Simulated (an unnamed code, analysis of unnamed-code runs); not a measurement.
# CsBr (Pm-3m), nudged elastic band: F_i hop between interstitial places (q = 0), part 3 of 4

Wanted: path and barrier of a jump of F in CsBr (Pm-3m) at charge 0. The case: F_i hop between interstitial places, in a cell of 32 host atoms with 1 F put in.

unnamed code; plane-wave PAW DFT, PBE; nudged elastic band between two relaxed defect structures.

So far: The structure; Relaxation of the start point, charge 0; Relaxation of the end point, charge 0.

### Step 4. Nudged elastic band, charge 0

5 movable images are laid between the ends on a pair-potential path, which keeps atoms from colliding in the first guess. Each image feels the true force across the path and a spring force along it. The highest image is set to climb to the top of the path.

This step: plane-wave PAW DFT, PBE; nudged elastic band between two relaxed defect structures.

q0_M1.neb/input.yaml

```yaml
crystal:
  lattice:
    - [0.0, 8.77293636, 8.77293636]
    - [8.77293636, 0.0, 8.77293636]
    - [8.77293636, 8.77293636, 0.0]
  atoms:
    - { symbol: Cs, position: [-0.00442729, -0.0037458, 0.00058414] }
    - { symbol: Cs, position: [0.25257854, 0.24386229, 0.24789221] }
    - { symbol: Br, position: [0.13509772, 0.1108253, 0.11534825] }
    - { symbol: Br, position: [0.37272151, 0.37365244, 0.37785307] }
    - { symbol: Cs, position: [0.00267777, -0.00654707, 0.4979515] }
    - { symbol: Cs, position: [0.24974368, 0.25057564, 0.74628292] }
    - { symbol: Br, position: [0.1231873, 0.12304011, 0.6254901] }
    - { symbol: Br, position: [0.37553066, 0.37340171, 0.87469047] }
    - { symbol: Cs, position: [0.00250699, 0.49393335, -0.00229823] }
    - { symbol: Cs, position: [0.24989168, 0.74189022, 0.25490826] }
    - { symbol: Br, position: [0.12323414, 0.62127948, 0.1272964] }
    - { symbol: Br, position: [0.3757392, 0.87047322, 0.37755957] }
    - { symbol: Cs, position: [-0.01123363, 0.4965226, 0.50094987] }
    - { symbol: Cs, position: [0.23237322, 0.7503474, 0.75431874] }
    - { symbol: Br, position: [0.12620268, 0.62008164, 0.62403673] }
    - { symbol: Br, position: [0.38400164, 0.86193587, 0.86628215] }
    - { symbol: Cs, position: [0.50400778, -0.00372544, 0.00064388] }
    - { symbol: Cs, position: [0.75231598, 0.24376869, 0.24770305] }
    - { symbol: Br, position: [0.62622444, 0.12019163, 0.12392375] }
    - { symbol: Br, position: [0.89767069, 0.34860837, 0.35260953] }
    - { symbol: Cs, position: [0.49614404, 0.0137255, 0.49075832] }
    - { symbol: Cs, position: [0.74951516, 0.25738829, 0.73993258] }
    - { symbol: Br, position: [0.62487936, 0.12285533, 0.6256589] }
    - { symbol: Br, position: [0.8728983, 0.37332346, 0.87472592] }
    - { symbol: Cs, position: [0.49606279, 0.48668541, 0.01802246] }
    - { symbol: Cs, position: [0.74956875, 0.73577629, 0.26147615] }
    - { symbol: Br, position: [0.62480224, 0.62140036, 0.12714986] }
    - { symbol: Br, position: [0.87272045, 0.87056165, 0.37748911] }
    - { symbol: Cs, position: [0.51063408, 0.49631466, 0.50094707] }
    - { symbol: Cs, position: [0.7595739, 0.75027698, 0.75432816] }
    - { symbol: Br, position: [0.57647176, 0.66991335, 0.67398215] }
    - { symbol: Br, position: [0.87263176, 0.87362729, 0.87788553] }
    - { symbol: F, position: [0.7214404, 0.5253913, 0.5290369] }
basis:
  ecutwfc: 420
  xc_grid: 2
hamiltonian:
  xc: pbe
kpoints:
  mp_grid: { grid: [1, 1, 1] }
magnetization:
  spin_polarized: true
  initial_magnetization: 1
  spin_locking: { lock_magnetization: hard }
scf:
  occupations: { method: fixed }
  max_iter: 60
output:
  forces: true
neb:
  images: 5
  f_tol: 0.03
  climbing: true
  initial_path: idpp
  max_iterations: 45
  order_check: false
  final_atoms:
    - { symbol: Cs, position: [0.00341878, -0.00367621, -0.00765577] }
    - { symbol: Cs, position: [0.25059041, 0.24351164, 0.25008363] }
[... 5 atom lines left out ...]
    - { symbol: Br, position: [0.35490702, 0.34780146, 0.89548133] }
[... 3 atom lines left out ...]
    - { symbol: Br, position: [0.38066868, 0.87030975, 0.37299269] }
    - { symbol: Cs, position: [0.02154159, 0.48581635, 0.49317401] }
    - { symbol: Cs, position: [0.26526227, 0.73464986, 0.746938] }
[... 5 atom lines left out ...]
    - { symbol: Br, position: [0.87737502, 0.37359408, 0.37300881] }
[... 1 atom line left out ...]
    - { symbol: Cs, position: [0.74169339, 0.25826239, 0.74689933] }
    - { symbol: Br, position: [0.62837089, 0.12271314, 0.62203138] }
[... 1 atom line left out ...]
    - { symbol: Cs, position: [0.5034905, 0.49644845, -0.01485444] }
    - { symbol: Cs, position: [0.75720679, 0.75012078, 0.22886698] }
[... 2 atom lines left out ...]
    - { symbol: Cs, position: [0.50345467, 0.49643678, 0.50871596] }
[... 1 atom line left out ...]
    - { symbol: Br, position: [0.67792883, 0.67087125, 0.57246336] }
[... 1 atom line left out ...]
    - { symbol: F, position: [0.53285454, 0.52589385, 0.71754996] }
```

Started as:

```bash
> dft run input.yaml --threads 4 --pin off --max-ram 7536MiB --backend cpu --events-out ev --progress --plain --runs-dir out
```

Numbers of over 12 decimals in the logs are rounded to 6 here.

The log of the run:

```text
[...]
Warning: neb: disabling space-group detection — the band's intermediate images generally break the endpoint symmetry, so no spatial operation reduces the k-mesh or symmetrises the density, except that a semilocal band can use its path's symmetry ahead of [...]
[...]
parallel-image band execution: 3 concurrent image workers
NEB image 0
Crystal: 33 atoms, lattice volume = 1350.408 Å³
Basis set: ecut = 420 eV, 26469 PW (Γ), exchange–correlation on 180×180×180 points (8 copies of the dense FFT grid, shifted against one another)
Bands: 165, of which v1, the nominal top of the filled ones, is band 132 counted from 1 (131 counted from 0)
Symmetry: 1 space group operations
k-points: 1
[...]
Starting moments: Σ|m| = 1 μB on 33 of 33 sites
[...]
SCF iter   1: F=—  HF=-136172.184578 eV  |F-HF|=—  |Δ(HF+E_count)|=         —  Δρ=6.40e-2 (↑6.40e-2 ↓6.33e-2)  dr2=4.19e2  dr2_m=1.10e-2  M=1.000 μB ∫|m|=1.017 μB  β_m=0.30  ethr=3.10e-3  ⟨swp⟩=10.0  Hψ=1574  notcnv=0  defer=58
[...]
SCF iter  14: F=-136126.137628 eV  HF=-136126.137628 eV  |F-HF|=4.34e-9  |Δ(HF+E_count)|=   3.87e-9  Δρ=5.30e-7 (↑2.43e-7 ↓5.30e-7)  dr2=6.80e-9  dr2_m=3.41e-10  M=1.000 μB ∫|m|=1.097 μB  ethr=2.03e-11  ⟨swp⟩=2.0  Hψ=933  notcnv=0
SCF 1 converged in 14 iterations: F = -136126.137628 eV  dr2 = 6.80e-9
[...]
NSCF: frozen V_eff on 1 k-points
NEB image 6
SCF iter   1: F=—  HF=-136171.756065 eV  |F-HF|=—  |Δ(HF+E_count)|=         —  Δρ=6.40e-2 (↑6.40e-2 ↓6.33e-2)  dr2=4.18e2  dr2_m=1.10e-2  M=1.000 μB ∫|m|=1.017 μB  β_m=0.30  ethr=3.10e-3  ⟨swp⟩=14.0  Hψ=1576  notcnv=0  defer=60
[...]
SCF iter  14: F=-136126.138342 eV  HF=-136126.138342 eV  |F-HF|=2.01e-9  |Δ(HF+E_count)|=   4.98e-9  Δρ=4.02e-7 (↑2.01e-7 ↓4.02e-7)  dr2=4.33e-9  dr2_m=1.84e-10  M=1.000 μB ∫|m|=1.096 μB  ethr=2.20e-11  ⟨swp⟩=2.0  Hψ=960  notcnv=0
SCF 2 converged in 14 iterations: F = -136126.138342 eV  dr2 = 4.33e-9
[...]
NEB end point (image 0): max|allowed force component| = 1.216e-2 eV/Å (the criterion of neb.relax_end_points is 1.000e-2)
NEB end point (image 6): max|allowed force component| = 4.642e-3 eV/Å (the criterion of neb.relax_end_points is 1.000e-2)
NEB image 1
[...]
SCF iter   1: F=—  HF=-136174.240356 eV  |F-HF|=—  |Δ(HF+E_count)|=         —  Δρ=6.39e-2 (↑6.39e-2 ↓6.32e-2)  dr2=4.21e2  dr2_m=1.02e-2  M=1.000 μB ∫|m|=1.012 μB  β_m=0.30  ethr=3.10e-3  ⟨swp⟩=14.0  Hψ=1582  notcnv=0  defer=62
[...]
SCF iter  13: F=-136126.009220 eV  HF=-136126.009220 eV  |F-HF|=8.73e-10  |Δ(HF+E_count)|=   4.05e-8  Δρ=4.55e-7 (↑2.44e-7 ↓4.55e-7)  dr2=7.95e-9  dr2_m=3.69e-10  M=1.000 μB ∫|m|=1.095 μB  ethr=2.90e-11  ⟨swp⟩=2.0  Hψ=980  notcnv=0
SCF 3 converged in 13 iterations: F = -136126.009220 eV  dr2 = 7.95e-9
NEB image 2
[...]
SCF iter   1: F=—  HF=-136175.538100 eV  |F-HF|=—  |Δ(HF+E_count)|=         —  Δρ=6.38e-2 (↑6.38e-2 ↓6.32e-2)  dr2=4.24e2  dr2_m=7.68e-3  M=1.000 μB ∫|m|=1.008 μB  β_m=0.30  ethr=3.10e-3  ⟨swp⟩=16.0  Hψ=1992  notcnv=0  defer=58
[...]
SCF iter  12: F=-136125.758138 eV  HF=-136125.758138 eV  |F-HF|=5.15e-9  |Δ(HF+E_count)|=   2.68e-8  Δρ=7.31e-7 (↑6.53e-7 ↓7.31e-7)  dr2=2.51e-8  dr2_m=6.19e-10  M=1.000 μB ∫|m|=1.093 μB  ethr=3.80e-11  ⟨swp⟩=5.0  Hψ=1203  notcnv=0
SCF 4 converged in 12 iterations: F = -136125.758138 eV  dr2 = 2.51e-8
NEB image 3
SCF iter   1: F=—  HF=-136175.653835 eV  |F-HF|=—  |Δ(HF+E_count)|=         —  Δρ=6.38e-2 (↑6.38e-2 ↓6.32e-2)  dr2=4.24e2  dr2_m=7.99e-3  M=1.000 μB ∫|m|=1.073 μB  β_m=0.30  ethr=3.10e-3  ⟨swp⟩=16.5  Hψ=1807  notcnv=0  defer=61
[...]
SCF iter  14: F=-136125.620985 eV  HF=-136125.620985 eV  |F-HF|=2.33e-10  |Δ(HF+E_count)|=   4.95e-9  Δρ=2.12e-7 (↑9.77e-8 ↓2.12e-7)  dr2=1.49e-9  dr2_m=9.49e-11  M=1.000 μB ∫|m|=1.090 μB  ethr=9.07e-12  ⟨swp⟩=1.0  Hψ=866  notcnv=0
SCF 5 converged in 14 iterations: F = -136125.620985 eV  dr2 = 1.49e-9
NEB image 4
SCF iter   1: F=—  HF=-136175.370743 eV  |F-HF|=—  |Δ(HF+E_count)|=         —  Δρ=6.38e-2 (↑6.38e-2 ↓6.32e-2)  dr2=4.24e2  dr2_m=8.80e-3  M=1.000 μB ∫|m|=1.025 μB  β_m=0.30  ethr=3.10e-3  ⟨swp⟩=16.0  Hψ=1636  notcnv=0  defer=61
[...]
SCF iter  13: F=-136125.759795 eV  HF=-136125.759795 eV  |F-HF|=1.07e-8  |Δ(HF+E_count)|=   2.44e-9  Δρ=7.35e-7 (↑3.64e-7 ↓7.35e-7)  dr2=1.56e-8  dr2_m=5.66e-10  M=1.000 μB ∫|m|=1.093 μB  ethr=3.13e-11  ⟨swp⟩=2.0  Hψ=1044  notcnv=0
SCF 6 converged in 13 iterations: F = -136125.759795 eV  dr2 = 1.56e-8
NEB image 5
SCF iter   1: F=—  HF=-136173.971784 eV  |F-HF|=—  |Δ(HF+E_count)|=         —  Δρ=6.39e-2 (↑6.39e-2 ↓6.32e-2)  dr2=4.21e2  dr2_m=1.01e-2  M=1.000 μB ∫|m|=1.030 μB  β_m=0.30  ethr=3.10e-3  ⟨swp⟩=15.5  Hψ=1770  notcnv=0  defer=60
[...]
SCF iter  13: F=-136126.010973 eV  HF=-136126.010973 eV  |F-HF|=3.58e-9  |Δ(HF+E_count)|=   5.23e-8  Δρ=6.49e-7 (↑2.95e-7 ↓6.49e-7)  dr2=1.31e-8  dr2_m=6.89e-10  M=1.000 μB ∫|m|=1.095 μB  ethr=3.56e-11  ⟨swp⟩=2.5  Hψ=1045  notcnv=0
SCF 7 converged in 13 iterations: F = -136126.010973 eV  dr2 = 1.31e-8
NEB iter   1: max|band force component| = 3.373e-1 eV/Å  barrier→ = 0.5166 eV  barrier← = 0.5174 eV  CI = image 3  Δτ_max = 0.1252 Å  (93 SCF iters)
  M     (μB):  +1.0000  +1.0000  +1.0000  +1.0000  +1.0000  +1.0000  +1.0000
  M_abs (μB):   1.0849   1.0834   1.0816   1.0787   1.0815   1.0832   1.0841
NEB image 1
[...]
Starting moments: Σ|m| = 1 μB on 33 of 33 sites; this step starts from the density that it was given
[...]
SCF iter   9: F=-136126.042492 eV  HF=-136126.042492 eV  |F-HF|=4.66e-10  |Δ(HF+E_count)|=   4.69e-9  Δρ=1.53e-7 (↑1.05e-7 ↓1.53e-7)  dr2=7.86e-10  dr2_m=1.03e-10  M=1.000 μB ∫|m|=1.095 μB  ethr=7.01e-12  ⟨swp⟩=1.5  Hψ=876  notcnv=0
SCF 8 converged in 9 iterations: F = -136126.042492 eV  dr2 = 7.86e-10
NEB image 2
[...]
SCF iter   9: F=-136125.853202 eV  HF=-136125.853202 eV  |F-HF|=8.73e-10  |Δ(HF+E_count)|=   2.09e-8  Δρ=3.47e-7 (↑1.60e-7 ↓3.47e-7)  dr2=3.46e-9  dr2_m=4.70e-10  M=1.000 μB ∫|m|=1.093 μB  ethr=2.70e-11  ⟨swp⟩=2.0  Hψ=971  notcnv=0
SCF 9 converged in 9 iterations: F = -136125.853202 eV  dr2 = 3.46e-9
NEB image 3
[...]
SCF iter   9: F=-136125.747987 eV  HF=-136125.747987 eV  |F-HF|=1.02e-9  |Δ(HF+E_count)|=   1.91e-8  Δρ=3.51e-7 (↑1.28e-7 ↓3.51e-7)  dr2=2.92e-9  dr2_m=4.32e-10  M=1.000 μB ∫|m|=1.090 μB  ethr=1.72e-11  ⟨swp⟩=1.0  Hψ=877  notcnv=0
[...]
NEB image 5
[...]
SCF iter   7: F=-136126.060275 eV  HF=-136126.060275 eV  |F-HF|=4.37e-10  |Δ(HF+E_count)|=   2.09e-7  Δρ=6.82e-7 (↑4.76e-7 ↓6.82e-7)  dr2=2.50e-8  dr2_m=6.54e-10  M=1.000 μB ∫|m|=1.096 μB  ethr=3.80e-11  ⟨swp⟩=4.0  Hψ=1093  notcnv=0
SCF 22 converged in 7 iterations: F = -136126.060275 eV  dr2 = 2.50e-8
NEB image 1
[...]
NEB image 2
[...]
NEB image 4
[...]
NEB image 5
[...]
NEB image 3
[...]
the band table was solved once a step of the walk had ended and its energy, with any forces and stress, was formed, with the checks that follow a solve (1978 applications of the Hamiltonian). They found nothing against the state; [...]
NEB iter   4: max|band force component| = 1.567e-2 eV/Å  barrier→ = 0.3495 eV  barrier← = 0.3502 eV  CI = image 3  Δτ_max = 0.0000 Å  (35 SCF iters)
  M     (μB):  +1.0000  +1.0000  +1.0000  +1.0000  +1.0000  +1.0000  +1.0000
  M_abs (μB):   1.0849   1.0840   1.0830   1.0805   1.0830   1.0840   1.0841
NEB image 0, for a test of the images' electronic states
iteration 14: the least curvature of the free energy that was read at this close is 0.948 (0.948 in the run's own bands): not negative
NEB image 3, for a test of the images' electronic states
[...]
NEB image 6, for a test of the images' electronic states
[...]
NEB image 0, for a test of the images' electronic states
[...]
SCF iter  10: F=-136126.137628 eV  HF=-136126.137628 eV  |F-HF|=3.03e-9  |Δ(HF+E_count)|=   4.07e-8  Δρ=6.80e-7 (↑3.58e-7 ↓6.80e-7)  dr2=9.19e-9  dr2_m=7.91e-10  M=1.000 μB ∫|m|=1.097 μB  ethr=3.80e-11  ⟨swp⟩=4.5  Hψ=1085  notcnv=0
SCF 23 converged in 10 iterations: F = -136126.137628 eV  dr2 = 9.19e-9
NEB image 3, for a test of the images' electronic states
[...]
SCF iter   9: F=-136125.788118 eV  HF=-136125.788118 eV  |F-HF|=8.56e-9  |Δ(HF+E_count)|=   9.68e-8  Δρ=8.39e-7 (↑4.24e-7 ↓8.39e-7)  dr2=2.06e-8  dr2_m=1.24e-9  M=1.000 μB ∫|m|=1.091 μB  ethr=3.80e-11  ⟨swp⟩=4.0  Hψ=1083  notcnv=0
SCF 24 converged in 9 iterations: F = -136125.788118 eV  dr2 = 2.06e-8
NEB image 3, for a test of the images' electronic states
[...]
SCF iter  10: F=-136125.788118 eV  HF=-136125.788118 eV  |F-HF|=8.15e-10  |Δ(HF+E_count)|=   5.91e-9  Δρ=3.06e-7 (↑1.18e-7 ↓3.06e-7)  dr2=2.01e-9  dr2_m=2.59e-10  M=1.000 μB ∫|m|=1.091 μB  ethr=8.89e-12  ⟨swp⟩=1.5  Hψ=882  notcnv=0
SCF 25 converged in 10 iterations: F = -136125.788118 eV  dr2 = 2.01e-9
NEB image 6, for a test of the images' electronic states
[...]
SCF iter  11: F=-136126.138342 eV  HF=-136126.138342 eV  |F-HF|=2.24e-9  |Δ(HF+E_count)|=   4.69e-9  Δρ=3.10e-7 (↑2.30e-7 ↓3.10e-7)  dr2=3.52e-9  dr2_m=6.47e-11  M=1.000 μB ∫|m|=1.097 μB  ethr=3.94e-12  ⟨swp⟩=1.5  Hψ=876  notcnv=0
SCF 26 converged in 11 iterations: F = -136126.138342 eV  dr2 = 3.52e-9
SCF converged after 7 iterations
[...]
Magnetization: 1.0000 μB (132.0000 up, 131.0000 down)
Absolute magnetization: 1.0805 μB (∫|ρ↑−ρ↓|, with the PAW one-centre terms)
[...]
Per-site moments (μB) at R_I (Å): [(0.000225433, 1.536803), (3.641758586182666e-5, 1.516226), (0.00472834, 1.542426), [... 30 left out ...]
Free energy (F): -136125.788118 eV
[...]
Internal energy: -136125.788118 eV  (E = F + TS)
E sigma→0 (E₀):  -136125.788118 eV
Fermi energy:    2.661171 (↑ 2.661171, ↓ 2.622525) eV
[...]
--- Forces (eV/Å), atoms counted from 1 ---
  atom   1  Cs    -0.00299579     0.00212375    -0.00291804
  atom   2  Cs     0.00305009    -0.00077939     0.00292034
  [... 5 atoms left out ...]
  atom   8  Br     0.00389026     0.00109627    -0.00126126
  [... 4 atoms left out ...]
  atom  13  Cs     0.00013951     0.00335747    -0.00062265
  atom  14  Cs    -0.00274291    -0.00106283     0.00028886
  [... 5 atoms left out ...]
  atom  20  Br    -0.00055819     0.00102503     0.00376077
  [... 1 atom left out ...]
  atom  22  Cs    -0.00242832    -0.00353466    -0.00217229
  atom  23  Br     0.00217893     0.00133275     0.00226015
  [... 2 atoms left out ...]
  atom  26  Cs     0.00021637    -0.00143031    -0.00250059
  [... 2 atoms left out ...]
  atom  29  Cs     0.00447969     0.00353368     0.00486113
  [... 1 atom left out ...]
  atom  31  Br     0.00063657    -0.00704227    -0.00048344
  [... 1 atom left out ...]
  atom  33  F      0.00063247     0.00749109     0.00037344
  max |Σ_I F_I| component: 3.93e-5 eV/Å
--- Band table (eV) ---
[...]
this run last wrote the band of iteration 4 to <dir>
--- NEB band (7 images, 4 band iterations, 216 SCF iterations, 40 more in tests of the images' electronic states and relaxations of end points) ---
  forward barrier  = 0.349510 eV
  backward barrier = 0.350224 eV
  climbing image's point = of an order that was not read
  energies are F+E_penalty+E_count in eV, relative to image 0
  image     s (Å)  Δ vs image 0  max|band force component| (eV/Å)     M (μB)  M_abs (μB)
      0    0.0000      0.000000                                 —    +1.0000      1.0849
      1    0.5481      0.077851                          1.002e-2    +1.0000      1.0840
      2    1.0961      0.253296                          1.438e-2    +1.0000      1.0830
  *   3    1.6440      0.349510                          8.231e-3    +1.0000      1.0805
      4    2.1941      0.253047                          1.567e-2    +1.0000      1.0830
      5    2.7442      0.077353                          1.169e-2    +1.0000      1.0840
      6    3.2945     -0.000714                                 —    +1.0000      1.0841
  climbing-image geometry (image 3):
  cell:  # Å, volume = 1350.4078 Å³
    - [0.0, 8.77293636, 8.77293636]
    - [8.77293636, 0.0, 8.77293636]
    - [8.77293636, 8.77293636, 0.0]
  atoms:
    - { symbol: Cs, position: [0.001595, -0.004795, -0.001175] }
    - { symbol: Cs, position: [0.250113, 0.246574, 0.247215] }
    - { symbol: Br, position: [0.126759, 0.116756, 0.123843] }
    - { symbol: Br, position: [0.371312, 0.375948, 0.368452] }
    - { symbol: Cs, position: [0.004698, -0.002555, 0.496536] }
    - { symbol: Cs, position: [0.248262, 0.246408, 0.752952] }
    - { symbol: Br, position: [0.126962, 0.121075, 0.624553] }
    - { symbol: Br, position: [0.366737, 0.366188, 0.884336] }
    - { symbol: Cs, position: [0.003700, 0.493936, 0.000804] }
    - { symbol: Cs, position: [0.250460, 0.747641, 0.247667] }
    - { symbol: Br, position: [0.126675, 0.623380, 0.123852] }
    - { symbol: Br, position: [0.378618, 0.870055, 0.375839] }
    - { symbol: Cs, position: [-3.1202616362469016e-5, 0.494904, 0.499665] }
    - { symbol: Cs, position: [0.257430, 0.741366, 0.746644] }
    - { symbol: Br, position: [0.126501, 0.621661, 0.623292] }
    - { symbol: Br, position: [0.378676, 0.872678, 0.872348] }
    - { symbol: Cs, position: [0.499337, -0.002546, 0.001903] }
    - { symbol: Cs, position: [0.755747, 0.246426, 0.245465] }
    - { symbol: Br, position: [0.627369, 0.121042, 0.124151] }
    - { symbol: Br, position: [0.887322, 0.366037, 0.363777] }
    - { symbol: Cs, position: [0.492468, 0.021146, 0.489680] }
    - { symbol: Cs, position: [0.753632, 0.236262, 0.750848] }
    - { symbol: Br, position: [0.626456, 0.120284, 0.623704] }
    - { symbol: Br, position: [0.874812, 0.374234, 0.872026] }
    - { symbol: Cs, position: [0.502518, 0.494965, -0.002854] }
    - { symbol: Cs, position: [0.749485, 0.741238, 0.254639] }
    - { symbol: Br, position: [0.626098, 0.621676, 0.123724] }
    - { symbol: Br, position: [0.875163, 0.872756, 0.375856] }
    - { symbol: Cs, position: [0.495331, 0.488735, 0.492626] }
    - { symbol: Cs, position: [0.761918, 0.753437, 0.759176] }
    - { symbol: Br, position: [0.629151, 0.674611, 0.625845] }
    - { symbol: Br, position: [0.881484, 0.867755, 0.878650] }
    - { symbol: F, position: [0.621678, 0.497510, 0.618449] }
```

It took 9.7 min on 4 threads of Arm Neoverse V1, shared host; peak memory 5 GiB.

The path, image by image:

```tsv
image	path (Å)	energy (eV)	F33: x, y, z (Å)
0	0.000	0.0000	9.250, 10.970, 10.938
1	0.548	0.0779	9.381, 10.915, 10.548
2	1.096	0.2533	9.560, 10.888, 10.149
3	1.644	0.3495	9.790, 10.880, 9.819
4	2.194	0.2530	10.123, 10.888, 9.587
5	2.744	0.0774	10.523, 10.915, 9.408
6	3.294	-0.0007	10.909, 10.970, 9.288
```

This step gave:

```yaml
free_energy: -136125.7881 eV
total_moment: 1 μB
integral_of_the_absolute_spin_density: 1.081 μB
spin_contamination: 0.001947
barrier_forward: 0.3495 eV
barrier_backward: 0.3502 eV
end_less_start: -7.14e-4 eV
hop_length: 2.339 Å
```

Track of the atom that was set to move:

```tsv
image	x (Å)	y (Å)	z (Å)	nearest neighbour	distance (Å)
0	9.25	10.97	10.94	Br	2.539
1	9.381	10.91	10.55	Br	2.452
2	9.56	10.89	10.15	Br	2.346
3	9.79	10.88	9.819	Br	2.293
4	10.12	10.89	9.587	Br	2.347
5	10.52	10.91	9.408	Br	2.453
6	10.91	10.97	9.288	Br	2.545
```

The band met its tolerance of 0.03 eV/Å after 4 iterations, with image 3 on top (the start counts as 0). F33, which moves farthest between the ends, has 1 Br at 2.54 Å nearest at the start and 1 Br at 2.29 Å at the top.

(Part 3 of 4 ends here.)

[Logs are printed without paths, hosts, clocks, repeated set-up lines and the standing remarks that a program may print on its own settings, such as how far it seeks lower states.]

[Hosts, paths, dates, database ids (printed as entryN), source tags and the programs' standing remarks are cut or masked in the printed files.]
